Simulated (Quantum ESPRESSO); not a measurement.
# Core-hole calculation of the Te K edge in InTe (Pm-3m)

Aim: the near-edge shape at the Te K edge of InTe (Pm-3m), and what the core hole does to it.

Method: X-ray absorption near-edge structure, plane-wave PAW LDA, one-electron final states by a Lanczos continued fraction, in Quantum ESPRESSO 7.5.

Most raw output is cut from this account.

## (1) The structure

Symmetry: Pm-3m, No. 221, cubic system. The conventional cell has a = 3.610 Å, b = 3.610 Å, c = 3.610 Å, α = 90.00°, β = 90.00°, γ = 90.00°. Te has 8 In at 3.13 Å nearest. Nearest to In lie 8 Te at 3.13 Å. Farther neighbours and most contacts between anions are not listed.

## (2) Ground state of the crystal

The ground state comes first: it tells whether the system has a gap, which decides how the excited electron is treated.

The PAW data sets are made with ld1.x, with reconstruction data.

File scf.in:

```
&control
   calculation='scf', prefix='x', pseudo_dir='../pp', outdir='tmp', tprnfor=.true.
/
&system
   ibrav=0, nat=2, ntyp=2, nbnd=14
   ecutwfc=41, ecutrho=240
   occupations='smearing', smearing='mv', degauss=0.015
/
&electrons
   conv_thr=2.0e-08, electron_maxstep=120
   mixing_beta=0.5
/
ATOMIC_SPECIES
Te3 1.0 Te.lda-n-kjpaw.UPF
In 1.0 In.lda-dn-kjpaw.UPF
CELL_PARAMETERS angstrom
  3.61000000 0.00000000 0.00000000
  0.00000000 3.61000000 0.00000000
  0.00000000 0.00000000 3.61000000
ATOMIC_POSITIONS crystal
Te3  0.50000000 0.50000000 0.50000000
In   0.00000000 0.00000000 0.00000000
K_POINTS automatic
7 7 7 0 0 0
```

The run is started by

```bash
$ OMP_NUM_THREADS=1 mpirun --oversubscribe --bind-to none -np 4 pw.x -nk 4 -in scf.in > scf.out
```

Wall time 2.5 s (4 MPI ranks of Arm Neoverse V2, shared host); peak memory 0.07 GiB; 9.8 s of CPU time.

Absorbing atoms carry a label of their own (element plus a letter or digit), as the spectrum program needs them as separate species.

The mesh shows no gap, so the system is treated as a metal and the core electron is put at the Fermi level (neutral cell).

## (3) Spectrum without a core hole, Te atom 1

This cheap baseline ignores the attraction of the hole: it shows the absorber's empty states as they are in the ground state.

The absorber has 8 In at 3.13 Å (cubic, site symmetry m-3m).

File xspectra.in:

```
&input_xspectra
   calculation='xanes_dipole', edge='K'
   prefix='x', outdir='tmp', xiabs=1, xe0=11.0176
   xonly_plot=.false., x_save_file='xanes.sav'
   xniter=3000, xcheck_conv=20, xerror=0.005
   xcoordcrys=.false., xepsilon(1)=1, xepsilon(2)=0, xepsilon(3)=0
/
&plot
   xnepoint=501, xemin=-10, xemax=70, terminator=.true., cut_occ_states=.true.
   xgamma=0.4
/
&pseudos
   filecore='../Te.wfc'
/
&cut_occ
   cut_desmooth=0.1, cut_stepl=0.05, cut_stepu=0.05, cut_ierror=1e-5
/
7 7 7 0 0 0
```

The run is started by

```bash
$ OMP_NUM_THREADS=1 mpirun --oversubscribe --bind-to none -np 4 xspectra.x -nk 4 -in xspectra.in > xspectra.out
```

It took 19 s on 4 MPI ranks; peak memory 0.07 GiB; 74 s of CPU time.

The core hole lives too briefly for so narrow a line (tabulated full width 9.9 eV). The run keeps xgamma small, and the tables are broadened afterwards: Lorentzian half width 4.95 eV (not a setting of the program: the run's 0.4 eV curve was folded afterwards with a further Lorentzian).

The Te K spectrum, Te atom 1, no core hole (energy from the energy zero of the input (xe0, at the border of filled and empty states); intensity scaled to a mean of 1 over the first 20 eV; folded afterwards to Lorentzian half width 4.95 eV; the points at xe0, where the cut of filled states can leave a spike, are interpolated):

| E (eV) | intensity |
| --- | --- |
| -2.0 | 0.54 |
| -1.4 | 0.59 |
| -0.8 | 0.64 |
| -0.2 | 0.69 |
| 0.4 | 0.75 |
| 1.0 | 0.79 |
| 1.6 | 0.84 |
| 2.2 | 0.88 |
| 2.8 | 0.91 |
| 3.4 | 0.94 |
| 4.0 | 0.97 |
| 4.6 | 0.99 |
| 5.2 | 1.00 |
| 5.8 | 1.01 |
| 6.4 | 1.01 |
| 7.0 | 1.01 |
| 7.6 | 1.01 |
| 8.2 | 1.00 |
| 8.8 | 1.00 |
| 9.4 | 1.00 |
| 10.0 | 1.00 |
| 10.6 | 1.01 |
| 11.2 | 1.01 |
| 11.8 | 1.02 |
| 12.4 | 1.03 |
| 13.0 | 1.03 |
| 13.6 | 1.04 |
| 14.2 | 1.05 |
| 14.8 | 1.05 |
| 15.4 | 1.06 |
| 16.0 | 1.06 |
| 16.6 | 1.07 |
| 17.2 | 1.08 |
| 17.8 | 1.09 |
| 18.4 | 1.10 |
| 19.0 | 1.11 |
| 19.6 | 1.12 |
| 20.2 | 1.13 |
| 20.8 | 1.14 |
| 21.4 | 1.15 |
| 22.0 | 1.17 |
| 22.6 | 1.18 |
| 23.2 | 1.19 |
| 23.8 | 1.21 |
| 24.4 | 1.22 |
| 25.0 | 1.23 |
| 25.6 | 1.23 |
| 26.2 | 1.24 |
| 26.8 | 1.24 |
| 27.4 | 1.24 |
| 28.0 | 1.24 |
| 28.6 | 1.23 |
| 29.2 | 1.22 |
| 29.8 | 1.21 |
| 30.4 | 1.19 |
| 31.0 | 1.18 |
| 31.6 | 1.17 |

Main maxima below 30 eV (height): 26.8 eV (1.24). A K edge sees empty p states on the absorber.

## (4) Reference energy of the supercell

The photon energy needs a difference of total energies, so the cell and mesh of the coming hole run are first run without a hole.

File scf.in:

```
&control
   calculation='scf', prefix='x', pseudo_dir='../pp', outdir='tmp', tprnfor=.true.
/
&system
   ibrav=0, nat=8, ntyp=2, nbnd=47
   ecutwfc=41, ecutrho=240
   occupations='smearing', smearing='mv', degauss=0.015
/
&electrons
   conv_thr=8.0e-08, electron_maxstep=120
   mixing_beta=0.5
/
ATOMIC_SPECIES
Te 1.0 Te.lda-n-kjpaw.UPF
In 1.0 In.lda-dn-kjpaw.UPF
CELL_PARAMETERS angstrom
  3.61000000 3.61000000 3.61000000
  -3.61000000 3.61000000 -3.61000000
  -3.61000000 -3.61000000 3.61000000
ATOMIC_POSITIONS crystal
Te   0.50000000 0.00000000 0.00000000
Te   0.50000000 0.50000000 0.50000000
Te   0.00000000 0.00000000 0.50000000
Te   0.00000000 0.50000000 0.00000000
In   0.00000000 0.00000000 0.00000000
In   0.00000000 0.50000000 0.50000000
In   0.50000000 0.00000000 0.50000000
In   0.50000000 0.50000000 0.00000000
K_POINTS automatic
5 5 5 0 0 0
```

The run is started by

```bash
$ OMP_NUM_THREADS=1 mpirun --oversubscribe --bind-to none -np 4 pw.x -nk 4 -in scf.in > scf.out
```

Elapsed: 18 s, on 4 MPI ranks; peak memory 0.17 GiB.

Reference energy: -1378588.343 eV with the cores included.

## (5) The atom with a core hole

The frozen core must hold the hole, so the absorber gets a data set of its own.

File Te.lda-n-kjpaw-1sch.ld1.in:

```
&input
   title='Te', zed=52., rel=1, iswitch=3, dft='PZ',
   config='1s1 2s2 2p6 3s2 3p6 3d10 4s2 4p6 5s2 5p5 4d10 5d-1'
/
&inputp
   file_pseudopw='Te.lda-n-kjpaw-1sch.UPF', author='',
   lpaw=.true.,
   pseudotype=3,
   lloc=-1,
   rcloc=2.1,
   which_augfun='PSQ',
   rmatch_augfun_nc=.true.,
   nlcc=.true.,
   new_core_ps=.true.,
   rcore=1.8,
   tm=.true.,
   zval=7,
   lgipaw_reconstruction=.true., use_paw_as_gipaw=.true.
/
6
5S  1  0  2.00  0.00  1.70  2.10  0.0
5S  1  0  0.00  6.30  1.70  2.10  0.0
5P  2  1  5.00  0.00  1.60  2.30  0.0
5P  2  1  0.00  6.30  1.60  2.30  0.0
5D  3  2  0.00  0.50  1.60  2.40  0.0
5D  3  2  0.00  4.30  1.60  2.40  0.0
```

The run is started by

```bash
$ ld1.x < Te.lda-n-kjpaw-1sch.ld1.in > Te.lda-n-kjpaw-1sch.ld1.out
```

Elapsed: 0.77 s, on 1 MPI rank; peak memory 0.13 GiB.

Removing the core electron and adding it to the valence shell costs the free atom 31916.1 eV.

## (6) Supercell with XCH, Te atom 1

The holes are 6.3 Å apart. The excited electron is kept in the cell, where it fills the lowest empty states and screens the hole.

Edit scf.in of step 4 so:

```diff
@@ -4,3 +4,3 @@
 &system
-   ibrav=0, nat=8, ntyp=2, nbnd=47
+   ibrav=0, nat=8, ntyp=3, nbnd=48
    ecutwfc=41, ecutrho=240
@@ -13,2 +13,3 @@
 ATOMIC_SPECIES
+Te0 1.0 Te.lda-n-kjpaw-1sch.UPF
 Te 1.0 Te.lda-n-kjpaw.UPF
@@ -20,3 +21,3 @@
 ATOMIC_POSITIONS crystal
-Te   0.50000000 0.00000000 0.00000000
+Te0  0.50000000 0.00000000 0.00000000
 Te   0.50000000 0.50000000 0.50000000
```

The run is started by

```bash
$ OMP_NUM_THREADS=1 mpirun --oversubscribe --bind-to none -np 4 pw.x -nk 4 -in scf.in > scf.out
```

Elapsed: 21 s, on 4 MPI ranks; peak memory 0.18 GiB.

Energy with the hole: -1346670.523 eV, cores included.

## (7) Spectrum with XCH, Te atom 1

The Lanczos recursion gives the spectrum without computing empty bands; each polarisation needs a run of its own on the full k mesh. xe0 is set between filled and empty states, and states below it are cut, here at the Fermi level, which holds the excited electron. The file of filecore holds the core orbital, taken from the hole-free data set.

Edit xspectra.in of step 3 so:

```diff
@@ -2,3 +2,3 @@
    calculation='xanes_dipole', edge='K'
-   prefix='x', outdir='tmp', xiabs=1, xe0=11.0176
+   prefix='x', outdir='tmp', xiabs=1, xe0=10.9201
    xonly_plot=.false., x_save_file='xanes.sav'
@@ -17,2 +17,2 @@
 /
-7 7 7 0 0 0
+5 5 5 0 0 0
```

The run is started by

```bash
$ OMP_NUM_THREADS=1 mpirun --oversubscribe --bind-to none -np 4 xspectra.x -nk 4 -in xspectra.in > xspectra.out
```

Wall time 87 s (4 MPI ranks); peak memory 0.13 GiB.

The Te K spectrum, Te atom 1, excited-electron core hole (neutral cell) (energy from the energy zero of the input (xe0, at the border of filled and empty states); intensity scaled to a mean of 1 over the first 20 eV; folded afterwards to Lorentzian half width 4.95 eV; the points at xe0, where the cut of filled states can leave a spike, are interpolated):

| E (eV) | intensity |
| --- | --- |
| -2.0 | 0.48 |
| -1.4 | 0.53 |
| -0.8 | 0.58 |
| -0.2 | 0.64 |
| 0.4 | 0.69 |
| 1.0 | 0.74 |
| 1.6 | 0.79 |
| 2.2 | 0.84 |
| 2.8 | 0.88 |
| 3.4 | 0.92 |
| 4.0 | 0.94 |
| 4.6 | 0.97 |
| 5.2 | 0.98 |
| 5.8 | 0.99 |
| 6.4 | 0.99 |
| 7.0 | 1.00 |
| 7.6 | 1.00 |
| 8.2 | 1.00 |
| 8.8 | 1.00 |
| 9.4 | 1.01 |
| 10.0 | 1.01 |
| 10.6 | 1.02 |
| 11.2 | 1.03 |
| 11.8 | 1.04 |
| 12.4 | 1.05 |
| 13.0 | 1.06 |
| 13.6 | 1.06 |
| 14.2 | 1.07 |
| 14.8 | 1.08 |
| 15.4 | 1.08 |
| 16.0 | 1.09 |
| 16.6 | 1.10 |
| 17.2 | 1.10 |
| 17.8 | 1.11 |
| 18.4 | 1.12 |
| 19.0 | 1.13 |
| 19.6 | 1.14 |
| 20.2 | 1.15 |
| 20.8 | 1.16 |
| 21.4 | 1.17 |
| 22.0 | 1.18 |
| 22.6 | 1.19 |
| 23.2 | 1.20 |
| 23.8 | 1.21 |
| 24.4 | 1.22 |
| 25.0 | 1.22 |
| 25.6 | 1.23 |
| 26.2 | 1.23 |
| 26.8 | 1.22 |
| 27.4 | 1.22 |
| 28.0 | 1.21 |
| 28.6 | 1.20 |
| 29.2 | 1.18 |
| 29.8 | 1.17 |
| 30.4 | 1.16 |
| 31.0 | 1.14 |
| 31.6 | 1.13 |

Main maxima below 30 eV (height): 26.0 eV (1.23). 

## (8) Spectrum with XCH, other settings, Te atom 1

A test of how far the spectrum depends on this setting.

Changed against the first core-hole run: k mesh from sound to coarse.

Edit xspectra.in of step 7 so:

```diff
@@ -17,2 +17,2 @@
 /
-5 5 5 0 0 0
+4 4 4 0 0 0
```

The job ended after 39 s (4 MPI ranks; peak memory 0.13 GiB).

These settings depart from the first run's and aren't meant as converged.

Against the first run the r.m.s. difference is 1 %. The highest intensity below 24 eV stays at 23.9 eV.

| E (eV) | first run | this run |
| --- | --- | --- |
| -2.0 | 0.48 | 0.50 |
| -0.5 | 0.61 | 0.63 |
| 1.0 | 0.74 | 0.76 |
| 2.5 | 0.86 | 0.87 |
| 4.0 | 0.94 | 0.95 |
| 5.5 | 0.99 | 0.99 |
| 7.0 | 1.00 | 1.00 |
| 8.5 | 1.00 | 1.00 |
| 10.0 | 1.01 | 1.01 |
| 11.5 | 1.04 | 1.03 |
| 13.0 | 1.06 | 1.05 |
| 14.5 | 1.07 | 1.07 |
| 16.0 | 1.09 | 1.08 |
| 17.5 | 1.11 | 1.10 |
| 19.0 | 1.13 | 1.12 |
| 20.5 | 1.16 | 1.15 |
| 22.0 | 1.18 | 1.18 |
| 23.5 | 1.21 | 1.20 |
| 25.0 | 1.22 | 1.22 |
| 26.5 | 1.23 | 1.22 |
| 28.0 | 1.21 | 1.20 |
| 29.5 | 1.18 | 1.17 |
| 31.0 | 1.14 | 1.14 |

## (9) The atom with a core hole

The transition-state run needs a data set with half a core electron removed.

File Te.lda-n-kjpaw-1shch.ld1.in:

```
&input
   title='Te', zed=52., rel=1, iswitch=3, dft='PZ',
   config='1s1.5 2s2 2p6 3s2 3p6 3d10 4s2 4p6 5s2 5p4.5 4d10 5d-1'
/
&inputp
   file_pseudopw='Te.lda-n-kjpaw-1shch.UPF', author='',
   lpaw=.true.,
   pseudotype=3,
   lloc=-1,
   rcloc=2.1,
   which_augfun='PSQ',
   rmatch_augfun_nc=.true.,
   nlcc=.true.,
   new_core_ps=.true.,
   rcore=1.8,
   tm=.true.,
   zval=6.5,
   lgipaw_reconstruction=.true., use_paw_as_gipaw=.true.
/
6
5S  1  0  2.00  0.00  1.70  2.10  0.0
5S  1  0  0.00  6.30  1.70  2.10  0.0
5P  2  1  4.50  0.00  1.60  2.30  0.0
5P  2  1  0.00  6.30  1.60  2.30  0.0
5D  3  2  0.00  0.50  1.60  2.40  0.0
5D  3  2  0.00  4.30  1.60  2.40  0.0
```

The run is started by

```bash
$ ld1.x < Te.lda-n-kjpaw-1shch.ld1.in > Te.lda-n-kjpaw-1shch.ld1.out
```

Wall time 0.78 s (1 MPI rank); peak memory 0.13 GiB.

## (10) Supercell with HCH, Te atom 1

The holes are 6.3 Å apart. Half a hole is Slater's transition state, a compromise that weakens the attraction.

Changed against the first core-hole run: core hole from full to half.

Edit scf.in of step 6 so:

```diff
@@ -4,5 +4,6 @@
 &system
-   ibrav=0, nat=8, ntyp=3, nbnd=48
+   ibrav=0, nat=8, ntyp=3, nbnd=47
    ecutwfc=41, ecutrho=240
    occupations='smearing', smearing='mv', degauss=0.015
+   tot_charge=0.5
 /
@@ -13,3 +14,3 @@
 ATOMIC_SPECIES
-Te0 1.0 Te.lda-n-kjpaw-1sch.UPF
+Te0 1.0 Te.lda-n-kjpaw-1shch.UPF
 Te 1.0 Te.lda-n-kjpaw.UPF
```

The run is started by

```bash
$ OMP_NUM_THREADS=1 mpirun --oversubscribe --bind-to none -np 4 pw.x -nk 4 -in scf.in > scf.out
```

It took 21 s on 4 MPI ranks; peak memory 0.18 GiB; 85 s of CPU time.

Energy with the hole: -1362721.300 eV, cores included.

## (11) Spectrum with HCH, Te atom 1

Changed against the first core-hole run: core hole from full to half.

Edit xspectra.in of step 8 so:

```diff
@@ -2,3 +2,3 @@
    calculation='xanes_dipole', edge='K'
-   prefix='x', outdir='tmp', xiabs=1, xe0=10.9201
+   prefix='x', outdir='tmp', xiabs=1, xe0=10.7674
    xonly_plot=.false., x_save_file='xanes.sav'
@@ -17,2 +17,2 @@
 /
-4 4 4 0 0 0
+5 5 5 0 0 0
```

The run is started by

```bash
$ OMP_NUM_THREADS=1 mpirun --oversubscribe --bind-to none -np 4 xspectra.x -nk 4 -in xspectra.in > xspectra.out
```

Run time: 86 s. Hardware: 4 MPI ranks; peak memory 0.13 GiB.

| E (eV) | first run | this run |
| --- | --- | --- |
| -2.0 | 0.48 | 0.50 |
| -1.0 | 0.56 | 0.59 |
| 0.0 | 0.65 | 0.68 |
| 1.0 | 0.74 | 0.77 |
| 2.0 | 0.82 | 0.85 |
| 3.0 | 0.89 | 0.92 |
| 4.0 | 0.94 | 0.97 |
| 5.0 | 0.98 | 1.01 |
| 6.0 | 0.99 | 1.02 |
| 7.0 | 1.00 | 1.02 |
| 8.0 | 1.00 | 1.02 |
| 9.0 | 1.00 | 1.01 |
| 10.0 | 1.01 | 1.01 |
| 11.0 | 1.03 | 1.02 |
| 12.0 | 1.04 | 1.03 |
| 13.0 | 1.06 | 1.04 |
| 14.0 | 1.07 | 1.05 |
| 15.0 | 1.08 | 1.05 |
| 16.0 | 1.09 | 1.06 |
| 17.0 | 1.10 | 1.07 |
| 18.0 | 1.11 | 1.08 |
| 19.0 | 1.13 | 1.09 |
| 20.0 | 1.15 | 1.10 |
| 21.0 | 1.17 | 1.12 |
| 22.0 | 1.18 | 1.14 |
| 23.0 | 1.20 | 1.16 |
| 24.0 | 1.21 | 1.17 |
| 25.0 | 1.22 | 1.18 |
| 26.0 | 1.23 | 1.19 |
| 27.0 | 1.22 | 1.19 |
| 28.0 | 1.21 | 1.18 |
| 29.0 | 1.19 | 1.16 |
| 30.0 | 1.17 | 1.14 |
| 31.0 | 1.14 | 1.12 |
| 32.0 | 1.13 | 1.10 |

Against the first run the r.m.s. difference is 3 %. The highest intensity below 24 eV stays at 23.9 eV.

## (12) Reference energy of the supercell

The cell and mesh change for the next run, so it gets a reference energy of its own.

File scf.in:

```
&control
   calculation='scf', prefix='x', pseudo_dir='../pp', outdir='tmp', tprnfor=.true.
/
&system
   ibrav=0, nat=4, ntyp=2, nbnd=23
   ecutwfc=41, ecutrho=240
   occupations='smearing', smearing='mv', degauss=0.015
/
&electrons
   conv_thr=4.0e-08, electron_maxstep=120
   mixing_beta=0.5
/
ATOMIC_SPECIES
Te 1.0 Te.lda-n-kjpaw.UPF
In 1.0 In.lda-dn-kjpaw.UPF
CELL_PARAMETERS angstrom
  3.61000000 0.00000000 3.61000000
  0.00000000 3.61000000 3.61000000
  0.00000000 -3.61000000 3.61000000
ATOMIC_POSITIONS crystal
Te   0.50000000 0.25000000 0.75000000
Te   0.50000000 0.75000000 0.25000000
In   0.00000000 0.00000000 0.00000000
In   0.00000000 0.50000000 0.50000000
K_POINTS automatic
7 7 7 0 0 0
```

The run is started by

```bash
$ OMP_NUM_THREADS=1 mpirun --oversubscribe --bind-to none -np 4 pw.x -nk 4 -in scf.in > scf.out
```

The job ended after 5.7 s (4 MPI ranks; peak memory 0.1 GiB).

Reference energy: -689294.227 eV with the cores included.

## (13) Supercell with XCH, Te atom 1

A smaller cell brings the holes closer; here they are 5.1 Å apart.

Changed against the first core-hole run: supercell atoms from 8 to 4.

Edit scf.in of step 12 so:

```diff
@@ -4,3 +4,3 @@
 &system
-   ibrav=0, nat=4, ntyp=2, nbnd=23
+   ibrav=0, nat=4, ntyp=3, nbnd=24
    ecutwfc=41, ecutrho=240
@@ -13,2 +13,3 @@
 ATOMIC_SPECIES
+Te0 1.0 Te.lda-n-kjpaw-1sch.UPF
 Te 1.0 Te.lda-n-kjpaw.UPF
@@ -20,3 +21,3 @@
 ATOMIC_POSITIONS crystal
-Te   0.50000000 0.25000000 0.75000000
+Te0  0.50000000 0.25000000 0.75000000
 Te   0.50000000 0.75000000 0.25000000
```

The job ended after 7.5 s (4 MPI ranks; peak memory 0.11 GiB).

Energy with the hole: -657376.387 eV, cores included.

## (14) Spectrum with XCH, Te atom 1

Changed against the first core-hole run: supercell atoms from 8 to 4.

Edit xspectra.in of step 11 so:

```diff
@@ -2,3 +2,3 @@
    calculation='xanes_dipole', edge='K'
-   prefix='x', outdir='tmp', xiabs=1, xe0=10.7674
+   prefix='x', outdir='tmp', xiabs=1, xe0=11.2264
    xonly_plot=.false., x_save_file='xanes.sav'
@@ -17,2 +17,2 @@
 /
-5 5 5 0 0 0
+7 7 7 0 0 0
```

The run is started by

```bash
$ OMP_NUM_THREADS=1 mpirun --oversubscribe --bind-to none -np 4 xspectra.x -nk 4 -in xspectra.in > xspectra.out
```

The job ended after 62 s (4 MPI ranks; peak memory 0.09 GiB).

| E (eV) | first run | this run |
| --- | --- | --- |
| -2.0 | 0.48 | 0.47 |
| -1.0 | 0.56 | 0.55 |
| 0.0 | 0.65 | 0.64 |
| 1.0 | 0.74 | 0.72 |
| 2.0 | 0.82 | 0.81 |
| 3.0 | 0.89 | 0.88 |
| 4.0 | 0.94 | 0.93 |
| 5.0 | 0.98 | 0.97 |
| 6.0 | 0.99 | 0.99 |
| 7.0 | 1.00 | 1.00 |
| 8.0 | 1.00 | 1.00 |
| 9.0 | 1.00 | 1.01 |
| 10.0 | 1.01 | 1.02 |
| 11.0 | 1.03 | 1.03 |
| 12.0 | 1.04 | 1.04 |
| 13.0 | 1.06 | 1.06 |
| 14.0 | 1.07 | 1.07 |
| 15.0 | 1.08 | 1.08 |
| 16.0 | 1.09 | 1.09 |
| 17.0 | 1.10 | 1.11 |
| 18.0 | 1.11 | 1.12 |
| 19.0 | 1.13 | 1.14 |
| 20.0 | 1.15 | 1.16 |
| 21.0 | 1.17 | 1.18 |
| 22.0 | 1.18 | 1.19 |
| 23.0 | 1.20 | 1.21 |
| 24.0 | 1.21 | 1.22 |
| 25.0 | 1.22 | 1.23 |
| 26.0 | 1.23 | 1.23 |
| 27.0 | 1.22 | 1.22 |
| 28.0 | 1.21 | 1.21 |
| 29.0 | 1.19 | 1.19 |
| 30.0 | 1.17 | 1.17 |
| 31.0 | 1.14 | 1.15 |
| 32.0 | 1.13 | 1.13 |

The scaled spectrum changes by 1 % r.m.s. The highest intensity below 24 eV stays at 23.9 eV.

The photon energy of the zero moves by +0.02 eV.

## (15) Reference energy of the supercell

File scf.in:

```
&control
   calculation='scf', prefix='x', pseudo_dir='../pp', outdir='tmp', tprnfor=.true.
/
&system
   ibrav=0, nat=8, ntyp=2, nbnd=47
   ecutwfc=41, ecutrho=240
   occupations='smearing', smearing='mv', degauss=0.015
/
&electrons
   conv_thr=8.0e-08, electron_maxstep=120
   mixing_beta=0.5
/
ATOMIC_SPECIES
Te 1.0 Te.lda-n-kjpaw.UPF
In 1.0 In.lda-dn-kjpaw.UPF
CELL_PARAMETERS angstrom
  3.61000000 3.61000000 3.61000000
  -3.61000000 3.61000000 -3.61000000
  -3.61000000 -3.61000000 3.61000000
ATOMIC_POSITIONS crystal
Te   0.50000000 0.00000000 0.00000000
Te   0.50000000 0.50000000 0.50000000
Te   0.00000000 0.00000000 0.50000000
Te   0.00000000 0.50000000 0.00000000
In   0.00000000 0.00000000 0.00000000
In   0.00000000 0.50000000 0.50000000
In   0.50000000 0.00000000 0.50000000
In   0.50000000 0.50000000 0.00000000
K_POINTS automatic
3 3 3 0 0 0
```

The run is started by

```bash
$ OMP_NUM_THREADS=1 mpirun --oversubscribe --bind-to none -np 4 pw.x -nk 4 -in scf.in > scf.out
```

Wall time 9.7 s (4 MPI ranks); peak memory 0.16 GiB; 39 s of CPU time.

Reference energy: -1378588.222 eV with the cores included.

[end of part 1 of 2]

[Logs are printed without paths, hosts, clocks, repeated set-up lines and the standing remarks that a program may print on its own settings, such as how far it seeks lower states.]

[Hosts, paths, dates, database ids (printed as entryN), source tags and the programs' standing remarks are cut or masked in the printed files.]

[Lists of maxima count a maximum above −3 eV only where it reaches 4 % of the highest in the window and stands out from its surroundings by 2 % of it (1.5 % where it reaches 55 %); shoulders and weaker maxima are passed over, and of the rest the first, up to two pre-edge ones and the few strongest are named.]
